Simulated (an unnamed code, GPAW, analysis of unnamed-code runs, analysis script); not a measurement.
# Calculated records

## H_i in Be3N2 (P6_3/mmc): levels and formation energies (GPAW)

The cell holds 121 atoms: 72 Be, 48 N and 1 H. Its edges and angles: a = 9.829 Å, b = 9.829 Å, c = 9.710 Å, α = 90.0°, β = 90.0°, γ = 120.0°. It derives from Be3N2 (space group P6_3/mmc). Nearest the centre at fractional (0.500, 0.771, 0.750): N118 at 1.05 Å, H121 at 1.22 Å, Be107 at 1.45 Å, Be48 at 1.45 Å, Be94 at 1.92 Å, Be97 at 2.01 Å, N89 at 2.03 Å, N60 at 2.03 Å.

| Quantity | Value |
| --- | --- |
| method | GPAW plane-wave PAW DFT, PBEsol; relaxation of all atoms of a defect supercell (and 2 further levels or steps) |
| program | GPAW 26.7.0 and analysis script |
| settings of one run | k points one point (1/4, 1/4, 1/4), mode pw, nbands 201, convergence density: 1e-05, forces: 0.001, cutoff 550 eV, twin task dl-e76666fb11eecfee, cell from the host's, relaxed in a run of its own |
| cost | 3 runs, 17 min in all on 4 MPI ranks of Arm Neoverse V2, shared host (the runs of this entry) |
| notes | Of the steps between neighbouring charges, (+1/0) (3.37 eV) lies outside the gap. Where such a step puts a carrier into a host band, it costs more at these k-points than at the band edge (no band-filling term is applied), and its value means little; where the carrier stays bound, the too small gap or a large relaxation puts the step outside. Limits: one k-point off the zone centre stands for the whole zone; PBEsol makes the gap too small and tends to spread out bound carriers. |
| gap of the host | 3.24 eV |
| level (plus 1/minus 1) | 2.32 eV above the valence top |
| formation energy at charge plus 1, Fermi level at the valence top, the exchanged atoms from their elements | -0.16 eV |

With GPAW, H_i has (+1/−1) at 2.32 eV above the valence top, in a gap of 3.24 eV (charges −1 to +1 were run). The largest correction, 0.154 eV at charge +1, is 0.124 eV from the point charge and 0.030 eV from the shift.

[Hosts, paths, dates, database ids (printed as entryN), source tags and the programs' standing remarks are cut or masked in the printed files.]
